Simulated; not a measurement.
# The complex V_S-Sb_Al in SrAl2S4 (Cccm) at charge −1, part 2 of 2

One charge state (−1) of a complex in SrAl2S4 (Cccm), run in a cell of 56 host atoms with 1 site emptied and Sb put on another atom's site.

Plane-wave PAW DFT, PBEsol; relaxation and single points of a defect supercell at fixed charge in a uniform background.

So far: Starting point; Relaxing the atoms, PBEsol.

**2. Relaxing the atoms, PBEsol (continued)**

Level of this step: plane-wave PAW DFT, PBEsol; relaxation of all atoms of a defect supercell at fixed charge in a uniform background.

The steps of the relaxation:

```
step  energy less that of the first step (eV)  largest force component (eV/Å)
   1                                   0.0000                          4.4166
   2                                  -2.6883                          2.5806
   3                                  -3.5651                          1.4907
   4                                  -4.0290                          0.6031
   5                                  -4.3224                          0.5530
   6                                  -4.5108                          0.4299
   7                                  -4.6656                          0.4557
   8                                  -4.7554                          0.1923
   9                                  -4.7981                          0.1167
  10                                  -4.8037                          0.3024
  11                                  -4.8207                          0.1230
  12                                  -4.8232                          0.0520
  13                                  -4.8240                          0.0121
```

The atoms that moved most (Å, from the sites as typed, ahead of the random displacement, the mean shift of all atoms taken out):

```
atom      dx      dy      dz  length
Sb14  -0.643   0.157  -1.011   1.209
 S30   0.354  -0.533   0.050   0.642
Al16  -0.124   0.501   0.062   0.520
 S32  -0.199   0.235   0.054   0.313
 S48   0.090   0.088  -0.270   0.298
Al12  -0.147   0.199  -0.008   0.248
 S28  -0.210   0.106   0.061   0.243
 Al9  -0.088  -0.216   0.006   0.233
```

The largest force component ends at 0.0121 eV/Å, within the tolerance of 0.03 eV/Å. The energy fell by 4.82 eV, counted from the randomly displaced start.

Neighbours of the ideal centre at the end:

| atom | distance (Å) |
| --- | --- |
| Sb14 | 0.294 |
| S48 | 2.375 |
| Al12 | 2.494 |
| S25 | 2.872 |
| Sr6 | 3.304 |
| S49 | 3.487 |
| S30 | 3.495 |
| S26 | 3.728 |
| Al9 | 3.741 |

Among the bonds that opened: S30–Sb14 2.29 to 3.62 Å.

**3. Single point on the relaxed structure**

This run also reports how far each state near the gap is spread, and the spin density at the nuclei.

qm1_M1.point/input.yaml

```yaml
crystal:
  checkpoint: "../qm1_M1.relax.run"
  host: checkpoint
total_charge: -1
basis:
  ecutwfc: 420
  xc_grid: 2
hamiltonian:
  xc: pbesol
kpoints:
  mp_grid: { grid: [1, 1, 1], shift: [0.25, 0.25, 0.25] }
magnetization:
  spin_polarized: true
  initial_magnetization: 1
  spin_locking: { lock_magnetization: hard }
scf:
  occupations: { method: fixed }
  max_iter: 80
output:
  forces: true
  eigenvalues: true
  charged_corrections:
    epsilon: [5.15, 4.65, 4.64]
    static_epsilon: [9.32, 8.46, 7.92]
    defect_position: [0.40014, 0.519295, 0.855177]
  eigenstates: { localisation: true }
  populations: true
  efg: {}
checkpoint:
  read: "../qm1_M1.relax.run"
  write: "../qm1_M1.point.run"
  compress: false
  write_wavefunctions: false
  write_every: 100000
```

Started as:

```console
dft run input.yaml --threads 4 --pin off --max-ram 6594MiB --backend cpu --events-out ev --progress --plain --runs-dir out
```

Numbers of over 12 decimals in the logs are rounded to 6 here.

The program printed:

```text
[...]
crystal.checkpoint: the structure is that of <dir>, a `relax` run, at its step 13: its result, under pbesol at a charge of -1 e; 55 atoms read, 0 with a starting moment; crystal.structure_sha256 for this input is
Sr, Sb: output.efg is read without spin–orbit coupling, which moves field gradients at and beside such atoms by some per cent and up to a factor of two; PAW files take it under magnetization.noncollinear and magnetization.spin_orbit
[...]
Crystal: 55 atoms, lattice volume = 1277.713 Å³
Basis set: ecut = 420 eV, 24919 PW (Γ), exchange–correlation on 200×162×160 points (8 copies of the dense FFT grid, shifted against one another)
Bands: 219, of which v1, the nominal top of the filled ones, is band 164 counted from 1 (163 counted from 0)
Symmetry: 1 space group operations
[...]
k-points: 1
[...]
Stability of the state it starts from, as read at its close in the collinear treatment: not read negative (Ritz values of 1 − χ₀K, real part plus size of imaginary part, from 1.1 to 1.7, by its mixing steps under no symmetry); [...]
Starting moments: Σ|m| = 1 μB on 55 of 55 sites; this step starts from the density that it was given
[...]
SCF iter   1: F=—  HF=-69716.349074 eV  |F-HF|=—  |Δ(HF+E_count)|=         —  Δρ=4.64e-7 (↑4.58e-7 ↓4.64e-7)  dr2=1.80e-8  dr2_m=9.84e-11  M=1.000 μB ∫|m|=1.072 μB  β_m=0.30  ethr=1.74e-11  ⟨swp⟩=4.0  Hψ=1056  notcnv=0
[...]
SCF iter   2: F=-69716.349074 eV  HF=-69716.349074 eV  |F-HF|=7.73e-9  |Δ(HF+E_count)|=   3.65e-9  Δρ=3.41e-7 (↑3.39e-7 ↓3.41e-7)  dr2=9.43e-9  dr2_m=6.07e-11  M=1.000 μB ∫|m|=1.072 μB  ethr=5.51e-12  ⟨swp⟩=3.0  Hψ=765  notcnv=0
SCF 1 converged in 2 iterations: F = -69716.349074 eV  dr2 = 9.43e-9
[...]
SCF converged after 2 iterations
[...]
Magnetization: 1.0000 μB (164.0000 up, 163.0000 down)
Absolute magnetization: 1.0763 μB (∫|ρ↑−ρ↓|, with the PAW one-centre terms)
[...]
Per-site moments (μB) at R_I (Å): [(0.00661235, 1.254238), (2.734416822168171e-5, 1.233235), (0.00214592, 1.233677), [... 52 left out ...]
Free energy (F): -69716.349074 eV
[...]
Internal energy: -69716.349074 eV  (E = F + TS)
E sigma→0 (E₀):  -69716.349074 eV
Fermi energy:    6.155672 (↑ 6.155672, ↓ 5.755753) eV
[...]
--- Forces (eV/Å), atoms counted from 1 ---
  atom   1  Sr     0.00149778     0.00140119     0.00369442
  atom   2  Sr    -0.00133608    -0.00248040     0.00284539
  [... 3 atoms left out ...]
  atom   6  Sr    -0.00222953    -0.00108283    -0.00101037
  [... 1 atom left out ...]
  atom   8  Sr     0.00106135     0.00086071     0.00101850
  atom   9  Al     0.00647827     0.00739860     0.00026757
  [... 2 atoms left out ...]
  atom  12  Al     0.00352047    -0.00639546     0.00300793
  [... 1 atom left out ...]
  atom  14  Sb     0.01179682     0.00226336    -0.00719597
  [... 10 atoms left out ...]
  atom  25  S     -0.00430098    -0.00527908    -0.00124582
  atom  26  S     -0.00238221    -0.00207922    -0.00036267
  [... 3 atoms left out ...]
  atom  30  S      0.00032351     0.00542114     0.00023726
  [... 17 atoms left out ...]
  atom  48  S     -0.00716089     0.00266863     0.00870299
  atom  49  S     -0.00142221    -0.00045936     0.00040985
  [... 6 atoms left out ...]
  max |Σ_I F_I| component: 8.59e-6 eV/Å
--- PAW observables at the nuclei: V_zz in 10²¹ V/m², potentials from the cell's mean, atoms counted from 1 ---
  [... 10 lines on atoms farther from the defect left out ...]
  atom   6  Sr V_zz =    +4.598492   η = 0.2759   by run symmetry: allowed
            electrostatic potential = -5506.417404 V   contact ρ = 400381.069209 e/Å³   contact ρ_s (e/Å³): all electrons +0.143410, valence +0.143038
  [... 2 lines on atoms farther from the defect left out ...]
  atom   8  Sr V_zz =    +3.297888   η = 0.7953   by run symmetry: allowed
[...]
atom   9  Al V_zz =    +1.656705   η = 0.8993   by run symmetry: allowed
[...]
atom  12  Al V_zz =    -1.638360   η = 0.9542   by run symmetry: allowed
[...]
atom  14  Sb V_zz =   -58.818708   η = 0.5739   by run symmetry: allowed
[...]
atom  25  S  V_zz =    -7.768476   η = 0.6456   by run symmetry: allowed
[...]
atom  26  S  V_zz =    -5.128828   η = 0.6174   by run symmetry: allowed
[...]
atom  30  S  V_zz =    +6.888006   η = 0.0738   by run symmetry: allowed
[...]
atom  48  S  V_zz =   +10.957614   η = 0.7082   by run symmetry: allowed
[...]
atom  49  S  V_zz =    -5.479203   η = 0.5169   by run symmetry: allowed
[...]
F Makov-Payne    = n/a  (the rows are of the electrons' constant alone; dft place-levels tells what screens the charge)
[...]
--- Band table (eV) ---
[...]
--- Löwdin populations: 55 sites ---
  site symbol       q [e]    m [muB]
     0     Sr      8.3265     0.0011
     1     Sr      8.3362     0.0003
  [... 3 atoms left out ...]
     5     Sr      8.3336     0.0042
  [... 1 atom left out ...]
     7     Sr      8.3363     0.0027
     8     Al      2.5001     0.0054
  [... 2 atoms left out ...]
    11     Al      2.7064     0.1569
  [... 1 atom left out ...]
    13     Sb     15.0035     0.4520
  [... 10 atoms left out ...]
    24      S      6.6399     0.1594
    25      S      6.5779     0.0063
  [... 3 atoms left out ...]
    29      S      6.6754     0.0039
  [... 17 atoms left out ...]
    47      S      6.5525     0.0587
    48      S      6.5676     0.0014
  [... 6 atoms left out ...]
  spilling = 0.012390 (of n_electrons = 327.000000)
```

It took 28 s on 4 threads of Arm Neoverse V2, shared host; peak memory 3 GiB; 1.8 min of CPU time.

States next to the filling edge at the first k-point, on the run's own zero (eigenstates.tsv). The participation number counts the atoms that a state is spread over, of 55; bands count from 0.

```csv
spin,band,energy (eV),occupation,participation,largest share on,share
down,157,4.313,1.00,11.8,S30,0.24
down,158,4.348,1.00,17.1,S32,0.12
down,159,4.422,1.00,13.3,S25,0.18
down,160,4.463,1.00,13.2,S25,0.15
down,161,4.586,1.00,10.7,S30,0.21
down,162,5.756,1.00,5.1,Sb14,0.41
down,163,6.667,0.00,5.4,Sb14,0.37
down,164,7.674,0.00,6.6,Sb14,0.33
down,165,8.433,0.00,41.4,Sr3,0.06
down,166,8.470,0.00,42.8,Al16,0.05
down,167,8.524,0.00,35.5,Al24,0.06
up,158,4.342,1.00,17.3,S30,0.12
up,159,4.399,1.00,13.5,S25,0.21
up,160,4.444,1.00,13.1,S30,0.17
up,161,4.561,1.00,11.1,S30,0.21
up,162,5.600,1.00,5.1,Sb14,0.41
up,163,6.156,1.00,5.6,Sb14,0.35
up,164,7.566,0.00,6.2,Sb14,0.34
up,165,8.414,0.00,41.6,Sr3,0.05
up,166,8.454,0.00,42.7,Al16,0.06
up,167,8.516,0.00,35.3,Al24,0.06
up,168,8.601,0.00,46.9,Sr6,0.04
```

Under PBEsol at one point at (¼, ¼, ¼), the highest filled state is spin up, spread over 6 of 55 atoms, and the lowest empty one, 0.51 eV above it, is spin down, spread over 5 of 55 atoms.

Valence electrons by atom (Löwdin), nearest atoms first, with the excess over far atoms of the same element, which can also hold differences between inequivalent host sites (the log counts sites from 0):

```csv
atom,distance from the centre (Å),electrons,excess
Sb14,0.29,15.003,-
S48,2.37,6.552,-0.024
Al12,2.49,2.706,0.242
S25,2.87,6.640,0.063
Sr6,3.30,8.334,0.013
S49,3.49,6.568,-0.009
S30,3.50,6.675,0.099
S26,3.73,6.578,0.001
```

The largest moments in the atoms' spheres: Sb14 0.15, S25 0.09, Al12 0.04, S48 0.03, S31 0.02, Sr1 0.01 μB.

Isotropic hyperfine couplings from the contact spin densities (Fermi contact term with core polarisation, no dipolar part), the largest:

| atom | isotope | distance from the centre (Å) | contact spin density (e/Å³) | A (MHz) |
| --- | --- | --- | --- | --- |
| Sb14 | 121Sb | 0.29 | 4.45 | 710.0 |
| Al12 | 27Al | 2.49 | 1.04 | 179.6 |
| S25 | 33S | 2.87 | 1.04 | 52.9 |
| Al10 | 27Al | 5.51 | 0.0746 | 12.9 |
| Al24 | 27Al | 6.14 | 0.0682 | 11.8 |
| Al19 | 27Al | 5.76 | 0.0465 | 8.0 |
| S29 | 33S | 6.16 | 0.154 | 7.8 |
| S48 | 33S | 2.37 | 0.151 | 7.7 |
| S31 | 33S | 4.22 | 0.142 | 7.2 |
| Al16 | 27Al | 5.91 | 0.0375 | 6.5 |

From the caveats of place-levels on the PBEsol run of this state at one point at (¼, ¼, ¼), each cut to its opening words:

- charge −1 (1 μB): how wide its charge is, is not read beside other atoms or cores, and a band state would take no correction
- charge −1 (1 μB): its displacements don't fall off away from the defect: farther atoms stand 0.054 Å off the host's places

**4. What came out**

| Quantity | Value |
| --- | --- |
| charge | −1 |
| total moment | 1.00 μB, locked in the input |
| energy gained in the first finished relaxation of this state as set up | 4.82 eV, from the randomly displaced start |
| largest displacement from the ideal sites | 1.21 Å |
| atoms nearest to the centre | Sb 0.29, S 2.37, Al 2.49, S 2.87, Sr 3.30, S 3.49, S 3.50 Å |
| correction by place-levels, image charge and alignment (PBEsol) | 0.16 eV |
| highest filled state at the first k-point | spin up, spread over 6 of 55 atoms |
| lowest empty state at the first k-point | 0.51 eV above it, spin down, spread over 5 of 55 atoms |
| largest contact hyperfine coupling | 710 MHz (121Sb, Sb14) |

What this shows: At charge −1 the cell relaxes by 4.82 eV from its start (a figure that depends in part on that start) in its first finished relaxation; after the last one (PBEsol) atoms stand up to 1.21 Å from the ideal sites; at the first k-point the highest filled state is spread over 6 of 55 atoms and the lowest empty one lies 0.51 eV above it. place-levels (PBEsol) holds charge −1 at 1 μB, and puts (0/−1) at 2.04 eV above the valence top, with a gap of 3.80 eV. The energy fell by 4.824 eV from the randomly displaced start; against the sites as typed, Sb14 ends farthest off, by 1.21 Å, once the mean shift is taken out. Limits: one k-point off the zone centre stands for the whole zone; PBEsol makes the gap too small and tends to spread out bound carriers; spin–orbit coupling, which can matter with heavy atoms, is left out.

[Logs are printed without paths, hosts, clocks, repeated set-up lines and the standing remarks that a program may print on its own settings, such as how far it seeks lower states.]

[Hosts, paths, dates, database ids (printed as entryN), source tags and the programs' standing remarks are cut or masked in the printed files.]

[A defect's name tells the site on which it was built; relaxed atoms can leave that site.]

[For some hosts the program warned that the k-mesh of the response run may be too coarse for force constants and the static dielectric constant; such warnings are not shown here.]
